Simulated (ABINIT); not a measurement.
# Quasiparticle gap of BaF2 (Frankdicksonite) in ABINIT, part 2 of 3

Wanted: ground state, empty states, screening and self-energy for BaF2 (Frankdicksonite).

ABINIT 10.8.3; LDA and many-body steps on it, plane waves. Known limits of the many-body steps: not at the basis limit; no spin-orbit coupling.

So far. Step 2 (Ground state): The gap is indirect, with the least direct gap 0.07 eV higher.

## 3. Bands along the symmetry lines

Level of this step: DFT, LDA, plane waves, norm-conserving pseudopotentials (ABINIT).

The cheap functional maps the bands first; the places of the edges decide which points the dearer methods must see.

Input file run.abi:

```
acell 3*1.0 Angstrom
rprim 
  0.000000000000 3.100050000000 3.100050000000
  3.100050000000 0.000000000000 3.100050000000
  3.100050000000 3.100050000000 0.000000000000
ntypat 2
znucl 56 9
natom 3
typat 1 2 2
xred 
  0.000000000000 0.000000000000 0.000000000000
  0.250000000000 0.250000000000 0.250000000000
  0.750000000000 0.750000000000 0.750000000000
pp_dirpath "pseudos"
pseudos "Ba.upf, F.upf"
ecut 36
iscf -2
irdden 1
kptopt 0
nkpt 50
kpt 
  0.00000000 0.00000000 0.00000000
  0.06250000 0.00000000 0.06250000
  0.12500000 0.00000000 0.12500000
  0.18750000 0.00000000 0.18750000
  0.25000000 0.00000000 0.25000000
  0.31250000 0.00000000 0.31250000
  0.37500000 0.00000000 0.37500000
  0.43750000 0.00000000 0.43750000
  0.50000000 0.00000000 0.50000000
  0.51562500 0.03125000 0.51562500
  0.53125000 0.06250000 0.53125000
  0.54687500 0.09375000 0.54687500
  0.56250000 0.12500000 0.56250000
  0.57812500 0.15625000 0.57812500
  0.59375000 0.18750000 0.59375000
  0.60937500 0.21875000 0.60937500
  0.62500000 0.25000000 0.62500000
  0.37500000 0.37500000 0.75000000
  0.32812500 0.32812500 0.65625000
  0.28125000 0.28125000 0.56250000
  0.23437500 0.23437500 0.46875000
  0.18750000 0.18750000 0.37500000
  0.14062500 0.14062500 0.28125000
  0.09375000 0.09375000 0.18750000
  0.04687500 0.04687500 0.09375000
  0.00000000 0.00000000 0.00000000
  0.06250000 0.06250000 0.06250000
  0.12500000 0.12500000 0.12500000
  0.18750000 0.18750000 0.18750000
  0.25000000 0.25000000 0.25000000
  0.31250000 0.31250000 0.31250000
  0.37500000 0.37500000 0.37500000
  0.43750000 0.43750000 0.43750000
  0.50000000 0.50000000 0.50000000
  0.50000000 0.46875000 0.53125000
  0.50000000 0.43750000 0.56250000
  0.50000000 0.40625000 0.59375000
  0.50000000 0.37500000 0.62500000
  0.50000000 0.34375000 0.65625000
  0.50000000 0.31250000 0.68750000
  0.50000000 0.28125000 0.71875000
  0.50000000 0.25000000 0.75000000
  0.50000000 0.21875000 0.71875000
  0.50000000 0.18750000 0.68750000
  0.50000000 0.15625000 0.65625000
  0.50000000 0.12500000 0.62500000
  0.50000000 0.09375000 0.59375000
  0.50000000 0.06250000 0.56250000
  0.50000000 0.03125000 0.53125000
  0.50000000 0.00000000 0.50000000
istwfk *1
nband 19
nbdbuf 2
tolwfr 1e-08
nstep 40
prtwf 0
prtvol 0
indata_prefix "in"
outdata_prefix "out"
tmpdata_prefix "tmp"
```

Started as:

```bash
$ OMP_NUM_THREADS=1 mpirun -n 4 abinit run.abi > log
```

Numbers of over 12 decimals in the logs are rounded to 6 here.

The log of the run:

```text
.Version 10.8.3 of ABINIT. v10.8.2 released Aug 2026.

 Symmetries : space group Fm -3 m (#225); Bravais cF (face-center cubic)
[... echo of the input left out ...]
== DATASET  1 ==================================================================
-   mpi_nproc: 4, omp_nthreads: 1 (-1 if OMP is not activated)

--- !DatasetInfo
iteration_state: {dtset: 1, }
dimensions: {natom: 3, nkpt: 50, mband: 19, nsppol: 1, nspinor: 1, nspden: 1, mpw: 4184, }
cutoff_energies: {ecut:  36.0, pawecutdg:  -1.0, }
electrons: {nelect:   2.40000000E+01, charge:   0.00000000E+00, occopt:   1.00000000E+00, tsmear:   1.00000000E-02, }

 Real(R)+Recip(G) space primitive vectors, cartesian coordinates (Bohr,Bohr^-1):
 R(1)=  0.0000000  5.8582455  5.8582455  G(1)= -0.0853498  0.0853498  0.0853498
 R(2)=  5.8582455  0.0000000  5.8582455  G(2)=  0.0853498 -0.0853498  0.0853498
 R(3)=  5.8582455  5.8582455  0.0000000  G(3)=  0.0853498  0.0853498 -0.0853498
 Unit cell volume ucvol=  4.0209872E+02 bohr^3
 Angles (23,13,12)=  6.00000000E+01  6.00000000E+01  6.00000000E+01 degrees

 getcut: wavevector=  0.0000  0.0000  0.0000  ngfft=  48  48  48
         ecut(hartree)=     36.000   => boxcut(ratio)=   2.14507

--- Pseudopotential description ------------------------------------------------
- Ba Generated using ONCVPSP code by D. R. Hamann
- 56.00000  10.00000  180309                  znucl, zion, pspdat
12 -1012 2 -1 1912                            pspcod,pspxc,lmax,lloc,mmax
     nproj     2     2     2
  pspatm : epsatm=   25.95172157
         --- l  ekb(1:nproj) -->
             0    6.668455    0.685657
             1    5.046948    0.410312
             2    2.551809    0.419281
 pspatm: atomic psp has been read  and splines computed

- F Generated using ONCVPSP code by D. R. Hamann
-  9.00000   7.00000  201202                  znucl, zion, pspdat
12 -1012 2 -1 824                             pspcod,pspxc,lmax,lloc,mmax
     nproj     2     2     1
  pspatm : epsatm=    4.94580260
         --- l  ekb(1:nproj) -->
[...]
2   -2.364936
 pspatm: atomic psp has been read  and splines computed

--------------------------------------------------------------------------------

================================================================================
 prteigrs : about to open file out_EIG
 Non-SCF case, kpt    1 (  0.00000  0.00000  0.00000), residuals and eigenvalues=
  4.19E-09  8.06E-10  2.04E-09  3.59E-09  5.01E-09  5.64E-09  2.26E-09  3.09E-09
  6.67E-09  3.01E-09  4.67E-09  4.80E-09  3.91E-09  4.22E-09  5.76E-09  1.29E-09
[...]
-8.3053E-01 -6.6507E-01 -6.6420E-01 -2.7156E-01 -2.7156E-01 -2.7156E-01
 -4.2905E-02 -4.2905E-02 -4.2905E-02  9.8693E-03  9.8693E-03  9.8693E-03
  2.4970E-01  3.4961E-01  3.4961E-01  4.3126E-01  4.3126E-01  4.3126E-01
  5.6073E-01
 Non-SCF case, kpt    2 (  0.06250  0.00000  0.06250), residuals and eigenvalues=
  4.87E-09  1.63E-09  8.25E-10  5.95E-09  8.24E-09  9.28E-09  1.74E-09  6.80E-09
[...]
5.6104E-01
 Non-SCF case, kpt    3 (  0.12500  0.00000  0.12500), residuals and eigenvalues=
[...]
5.6218E-01
[...]
Non-SCF case, kpt   49 (  0.50000  0.03125  0.53125), residuals and eigenvalues=
[...]
5.4714E-01
 Non-SCF case, kpt   50 (  0.50000  0.00000  0.50000), residuals and eigenvalues=
[...]
-4.4740E-02 -1.8345E-04 -1.8345E-04  1.1293E-03  1.1293E-03  7.7618E-03
  2.7251E-01  3.4234E-01  4.0752E-01  4.5482E-01  4.5482E-01  4.7784E-01
  5.4757E-01

--- !ResultsGS
iteration_state: {dtset: 1, }
comment   : Summary of ground state results
lattice_vectors:
- [  0.0000000,   5.8582455,   5.8582455, ]
- [  5.8582455,   0.0000000,   5.8582455, ]
- [  5.8582455,   5.8582455,   0.0000000, ]
lattice_lengths: [   8.28481,    8.28481,    8.28481, ]
lattice_angles: [ 60.000,  60.000,  60.000, ] # degrees, (23, 13, 12)
lattice_volume:   4.0209872E+02
convergence: {deltae:  0.000E+00, res2:  0.000E+00, residm:  9.963E-09, diffor:  0.000E+00, }
etotal    :  -7.75813947E+01
entropy   :   0.00000000E+00
fermie    :   1.26191632E-02
cartesian_stress_tensor: null
pressure_GPa: null
xred      :
- [  0.0000E+00,   0.0000E+00,   0.0000E+00, Ba]
- [  2.5000E-01,   2.5000E-01,   2.5000E-01,  F]
- [  7.5000E-01,   7.5000E-01,   7.5000E-01,  F]
cartesian_forces: null
force_length_stats: {min: null, max: null, mean: null, }

 Integrated electronic density in atomic spheres:
 ------------------------------------------------
 Atom  Sphere_radius  Integrated_density
[...]
================================================================================

 ----iterations are completed or convergence reached----

 Mean square residual over all n,k,spin=   48.605E-10; max=  99.635E-10
 reduced coordinates (array xred) for    3 atoms
[...]
cartesian coordinates (angstrom) at end:
    1      0.000000     0.000000     0.000000
    2      1.550025     1.550025     1.550025
    3      4.650075     4.650075     4.650075
 length scales=  1.889726125908  1.889726125908  1.889726125908 bohr
              =  1.000000000000  1.000000000000  1.000000000000 angstroms
 prteigrs : about to open file out_EIG
 Eigenvalues (hartree) for nkpt=  50  k points:
 kpt#   1, nband= 19, wtk=  1.00000, kpt=  0.0000  0.0000  0.0000 (reduced coord)
[...]
kpt#   2, nband= 19, wtk=  1.00000, kpt=  0.0625  0.0000  0.0625 (reduced coord)
[...]
kpt#   3, nband= 19, wtk=  1.00000, kpt=  0.1250  0.0000  0.1250 (reduced coord)
[...]
kpt#  49, nband= 19, wtk=  1.00000, kpt=  0.5000  0.0313  0.5313 (reduced coord)
[...]
0.45485    0.48453    0.54714
 kpt#  50, nband= 19, wtk=  1.00000, kpt=  0.5000  0.0000  0.5000 (reduced coord)
  -0.82035   -0.67763   -0.66987   -0.28691   -0.28691   -0.26507   -0.04474   -0.00018
  -0.00018    0.00113    0.00113    0.00776    0.27251    0.34234    0.40752    0.45482
   0.45482    0.47784    0.54757

== END DATASET(S) ==============================================================
================================================================================

 -outvars: echo values of variables after computation  --------
            nband          19
             nkpt          50
          spgroup         225
 [... the other variables as echoed above ...]

 Calculation completed.
```

It took 13 s on 4 MPI ranks of Arm Neoverse V2, shared host; peak memory 0.32 GiB; 52 s of CPU time.

This step gave:

- gap: 6.430 eV
- k of the valence top: 0.2344, 0.2344, 0.4688
- k of the conduction bottom: 0, 0, 0
- least direct gap: 6.526 eV

The gap is 6.430 eV, −0.021 eV from the run before at this level.

The electronic bands at the labelled points (eV, zero at the top of the highest filled band):

```csv
point,band 9,band 10,band 11,band 12,band 13,band 14,band 15,band 16
Γ,-1.53,-0.10,-0.10,-0.10,6.43,9.15,9.15,11.37
halfway,-0.91,-0.90,-0.05,-0.05,7.62,9.02,9.79,10.18
X,-0.37,-0.33,-0.33,-0.15,7.05,8.95,10.72,12.01
halfway,-0.40,-0.34,-0.31,-0.17,7.12,9.06,10.44,11.31
U,-0.55,-0.36,-0.22,-0.18,7.33,9.31,9.90,10.61
jump to K,-0.55,-0.36,-0.22,-0.18,7.33,9.31,9.90,10.61
halfway,-0.81,-0.66,-0.28,-0.01,7.89,8.98,9.27,10.47
Γ,-1.53,-0.10,-0.10,-0.10,6.43,9.15,9.15,11.37
halfway,-0.96,-0.44,-0.16,-0.16,7.61,9.11,9.11,10.73
L,-0.69,-0.37,-0.18,-0.18,9.00,9.12,9.12,9.37
halfway,-0.84,-0.32,-0.24,-0.10,7.80,9.38,9.46,10.18
W,-0.36,-0.36,-0.32,-0.21,7.34,9.76,9.82,9.82
halfway,-0.37,-0.35,-0.34,-0.18,7.18,9.17,10.23,10.88
X,-0.37,-0.33,-0.33,-0.15,7.05,8.95,10.72,12.01
```

## 4. Empty states on the mesh, 4×4×4 mesh, 50 bands

The sums over transitions need many empty states on a uniform mesh; this step solves for them.

Input file run.abi:

```
acell 3*1.0 Angstrom
rprim 
  0.000000000000 3.100050000000 3.100050000000
  3.100050000000 0.000000000000 3.100050000000
  3.100050000000 3.100050000000 0.000000000000
ntypat 2
znucl 56 9
natom 3
typat 1 2 2
xred 
  0.000000000000 0.000000000000 0.000000000000
  0.250000000000 0.250000000000 0.250000000000
  0.750000000000 0.750000000000 0.750000000000
pp_dirpath "pseudos"
pseudos "Ba.upf, F.upf"
ecut 36
ngkpt 4 4 4
nshiftk 1
shiftk 0 0 0
kptopt 1
chksymbreak 0
iscf -2
irdden 1
istwfk *1
nband 50
nbdbuf 4
tolwfr 1e-09
nstep 60
prtvol 0
indata_prefix "in"
outdata_prefix "out"
tmpdata_prefix "tmp"
```

The log of the run:

```text
.Version 10.8.3 of ABINIT. v10.8.2 released Aug 2026.

 Symmetries : space group Fm -3 m (#225); Bravais cF (face-center cubic)
[... echo of the input left out ...]
== DATASET  1 ==================================================================
-   mpi_nproc: 4, omp_nthreads: 1 (-1 if OMP is not activated)

--- !DatasetInfo
iteration_state: {dtset: 1, }
dimensions: {natom: 3, nkpt: 8, mband: 50, nsppol: 1, nspinor: 1, nspden: 1, mpw: 4184, }
cutoff_energies: {ecut:  36.0, pawecutdg:  -1.0, }
electrons: {nelect:   2.40000000E+01, charge:   0.00000000E+00, occopt:   1.00000000E+00, tsmear:   1.00000000E-02, }

 Real(R)+Recip(G) space primitive vectors, cartesian coordinates (Bohr,Bohr^-1):
 R(1)=  0.0000000  5.8582455  5.8582455  G(1)= -0.0853498  0.0853498  0.0853498
 R(2)=  5.8582455  0.0000000  5.8582455  G(2)=  0.0853498 -0.0853498  0.0853498
 R(3)=  5.8582455  5.8582455  0.0000000  G(3)=  0.0853498  0.0853498 -0.0853498
 Unit cell volume ucvol=  4.0209872E+02 bohr^3
 Angles (23,13,12)=  6.00000000E+01  6.00000000E+01  6.00000000E+01 degrees

 getcut: wavevector=  0.0000  0.0000  0.0000  ngfft=  48  48  48
         ecut(hartree)=     36.000   => boxcut(ratio)=   2.14507

--- Pseudopotential description ------------------------------------------------
- Ba Generated using ONCVPSP code by D. R. Hamann
- 56.00000  10.00000  180309                  znucl, zion, pspdat
12 -1012 2 -1 1912                            pspcod,pspxc,lmax,lloc,mmax
     nproj     2     2     2
  pspatm : epsatm=   25.95172157
         --- l  ekb(1:nproj) -->
             0    6.668455    0.685657
             1    5.046948    0.410312
             2    2.551809    0.419281
 pspatm: atomic psp has been read  and splines computed

- F Generated using ONCVPSP code by D. R. Hamann
-  9.00000   7.00000  201202                  znucl, zion, pspdat
12 -1012 2 -1 824                             pspcod,pspxc,lmax,lloc,mmax
     nproj     2     2     1
  pspatm : epsatm=    4.94580260
         --- l  ekb(1:nproj) -->
[...]
2   -2.364936
 pspatm: atomic psp has been read  and splines computed

--------------------------------------------------------------------------------

================================================================================
 prteigrs : about to open file out_EIG
 Non-SCF case, kpt    1 (  0.00000  0.00000  0.00000), residuals and eigenvalues=
  2.13E-10  5.67E-10  2.62E-10  1.51E-10  2.28E-10  3.54E-10  1.97E-10  4.09E-10
  6.49E-10  8.12E-11  2.23E-10  4.37E-10  4.71E-11  7.67E-10  9.72E-10  8.60E-11
  1.97E-10  2.08E-10  7.45E-11  3.42E-10  7.13E-10  6.95E-10  3.39E-10  3.26E-10
[...]
1.14E-05  2.45E-07
 -8.3053E-01 -6.6507E-01 -6.6420E-01 -2.7156E-01 -2.7156E-01 -2.7156E-01
 -4.2905E-02 -4.2905E-02 -4.2905E-02  9.8693E-03  9.8693E-03  9.8693E-03
  2.4970E-01  3.4961E-01  3.4961E-01  4.3126E-01  4.3126E-01  4.3126E-01
[...]
1.2054E+00  1.2836E+00  1.2836E+00  1.3105E+00  1.3105E+00  1.3105E+00
  1.3788E+00  1.3834E+00  1.3979E+00  1.3979E+00  1.4419E+00  1.4423E+00
  1.4432E+00  1.4439E+00
 prteigrs : prtvol=0 or 1, do not print more k-points.

--- !ResultsGS
iteration_state: {dtset: 1, }
comment   : Summary of ground state results
lattice_vectors:
- [  0.0000000,   5.8582455,   5.8582455, ]
- [  5.8582455,   0.0000000,   5.8582455, ]
- [  5.8582455,   5.8582455,   0.0000000, ]
lattice_lengths: [   8.28481,    8.28481,    8.28481, ]
lattice_angles: [ 60.000,  60.000,  60.000, ] # degrees, (23, 13, 12)
lattice_volume:   4.0209872E+02
convergence: {deltae:  0.000E+00, res2:  0.000E+00, residm:  9.989E-10, diffor:  0.000E+00, }
etotal    :  -7.75813947E+01
entropy   :   0.00000000E+00
fermie    :   1.26191632E-02
cartesian_stress_tensor: null
pressure_GPa: null
xred      :
- [  0.0000E+00,   0.0000E+00,   0.0000E+00, Ba]
- [  2.5000E-01,   2.5000E-01,   2.5000E-01,  F]
- [  7.5000E-01,   7.5000E-01,   7.5000E-01,  F]
cartesian_forces: null
force_length_stats: {min: null, max: null, mean: null, }

 Integrated electronic density in atomic spheres:
 ------------------------------------------------
 Atom  Sphere_radius  Integrated_density
[...]
================================================================================

 ----iterations are completed or convergence reached----

 Mean square residual over all n,k,spin=   42.052E-11; max=  99.893E-11
 reduced coordinates (array xred) for    3 atoms
[...]
0.250000000000      0.250000000000      0.250000000000
       0.750000000000      0.750000000000      0.750000000000

 cartesian coordinates (angstrom) at end:
    1      0.000000     0.000000     0.000000
    2      1.550025     1.550025     1.550025
    3      4.650075     4.650075     4.650075
 length scales=  1.889726125908  1.889726125908  1.889726125908 bohr
              =  1.000000000000  1.000000000000  1.000000000000 angstroms
 prteigrs : about to open file out_EIG
 Eigenvalues (hartree) for nkpt=   8  k points:
 kpt#   1, nband= 50, wtk=  0.01563, kpt=  0.0000  0.0000  0.0000 (reduced coord)
[...]
0.92758    0.92758    1.20542    1.20542    1.20542    1.28363    1.28363    1.31050
   1.31050    1.31050    1.37879    1.38338    1.39789    1.39789    1.44187    1.44232
   1.44323    1.44387
 prteigrs : prtvol=0 or 1, do not print more k-points.

== END DATASET(S) ==============================================================
================================================================================

 -outvars: echo values of variables after computation  --------
            nband          50
             nkpt           8
          spgroup         225
 [... the other variables as echoed above ...]

 Calculation completed.
```

The job ended after 8.5 s (4 MPI ranks; peak memory 0.29 GiB; 34 s of CPU time).

This step gave:

```yaml
gap: 6.433 eV
k_of_the_valence_top: -0.25, 0.25, 0
k_of_the_conduction_bottom: 0, 0, 0
least_direct_gap: 6.526 eV
k_points_computed: 8
lowest_point_of_the_top_converged_band_above_the_valence_top: 36.98 eV
```

On this mesh the gap is 6.433 eV.

## 5. Screening, 4×4×4 mesh, 46 bands, screening to 87.1 eV

The RPA dielectric matrix is built and inverted for each q.

This step: RPA screening on LDA, plane waves, norm-conserving pseudopotentials.

Edit run.abi of step 4 so:

```diff
@@ -21,10 +21,11 @@
 chksymbreak 0
-iscf -2
-irdden 1
 istwfk *1
-nband 50
-nbdbuf 4
-tolwfr 1e-09
-nstep 60
-prtvol 0
+occopt 1
+irdwfk 1
+optdriver 3
+nband 46
+ecuteps 3.2
+inclvkb 2
+awtr 1
+symchi 1
 indata_prefix "in"
```

The log of the run:

```text
.Version 10.8.3 of ABINIT. v10.8.2 released Aug 2026.

 Symmetries : space group Fm -3 m (#225); Bravais cF (face-center cubic)
[... echo of the input left out ...]
== DATASET  1 ==================================================================
-   mpi_nproc: 4, omp_nthreads: 1 (-1 if OMP is not activated)

--- !DatasetInfo
iteration_state: {dtset: 1, }
dimensions: {natom: 3, nkpt: 8, mband: 46, nsppol: 1, nspinor: 1, nspden: 1, mpw: 4184, }
cutoff_energies: {ecut:  36.0, pawecutdg:  -1.0, }
electrons: {nelect:   2.40000000E+01, charge:   0.00000000E+00, occopt:   1.00000000E+00, tsmear:   1.00000000E-02, }

 SCREENING: Calculation of the susceptibility and dielectric matrices

 Based on a program developped by R.W. Godby, V. Olevano, G. Onida, and L. Reining.
 Incorporated in ABINIT by V. Olevano, G.-M. Rignanese, and M. Torrent.
.Using double precision arithmetic ; gwpc =  8

[... cell and pseudopotentials left out ...]
--------------------------------------------------------------------------------

 ==== K-mesh for the wavefunctions ====
 Number of points in the irreducible wedge :     8
[... list of points left out ...]
 Together with 48 symmetry operations and time-reversal symmetry
 yields    64 points in the full Brillouin Zone.

 ==== Q-mesh for the screening function ====
 Number of points in the irreducible wedge :     8
[... list of points left out ...]
 Together with 48 symmetry operations and time-reversal symmetry
 yields    64 points in the full Brillouin Zone.

 setmesh: FFT mesh size selected  =    30x   30x   30
          total number of points  =        27000

 vcoul_init : cutoff-mode = AUXILIARY_FUNCTION
 q-points for optical limit:   1
     1)      0.000010    0.000020    0.000030

- screening: taking advantage of time-reversal symmetry
- Maximum band index for partially occupied states nbvw = 12
- Remaining bands to be divided among processors   nbcw = 34
- Number of bands treated by each node ~8

 Number of electrons calculated from density =   24.0000; Expected =   24.0000
 average of density, n =  0.059687
 r_s =    1.5874
 omega_plasma =   23.5665 [eV]

 calculating chi0 at frequencies [eV] :
  1    0.000000E+00    0.000000E+00
  2    0.000000E+00    2.356649E+01

--------------------------------------------------------------------------------
  q-point number  1        q = ( 0.000000, 0.000000, 0.000000) [r.l.u.]
--------------------------------------------------------------------------------
[... chi0 elements left out ...]
 For q-point:  0.000010 0.000020 0.000030
  dielectric constant =   2.3011
  dielectric constant without local fields =   2.5444

  Average fulfillment of the sum rule on Im[epsilon] for q-point    1 :     40.85  [%]
[... wings left out ...]
  q-point number  2        q = ( 0.250000, 0.000000, 0.000000) [r.l.u.]
--------------------------------------------------------------------------------
[... chi0 elements left out ...]
  Average fulfillment of the sum rule on Im[epsilon] for q-point    2 :     58.44  [%]

 [... 6 further q-points ...]
```

It took 9 s on 4 MPI ranks; peak memory 0.69 GiB.

Numbers from this step:

```yaml
eps_infinity_with_local_fields_on_this_mesh_along_the_program_s_q_direction: 2.301
the_same_without_local_fields: 2.544
plasma_frequency: 23.57 eV
plane_waves_in_the_screening_matrix: 113
```

Local fields lower ε∞ by 10 %.

(Continued in part 3 of 3.)

[Paths, hosts, dates, memory and timing lines, banners, echoed tables and standing remarks are left out of the program output.]

[Logs are printed without paths, hosts, clocks, repeated set-up lines and the standing remarks that a program may print on its own settings, such as how far it seeks lower states.]

[Runs of the session that timed out or met a known fault of the program may be left out.]

[Hosts, paths, dates, database ids (printed as entryN), source tags and the programs' standing remarks are cut or masked in the printed files.]

[G0W0 gaps are taken among the corrected bands and points alone; a level outside them can change the order at an edge.]

[Where the unnamed code stands beside ABINIT at settings called matched, ABINIT's density can come from a denser mesh and the files from another edition; pairs whose starting gaps differed by over 0.03 eV were left out, so agreement reads better than it is.]
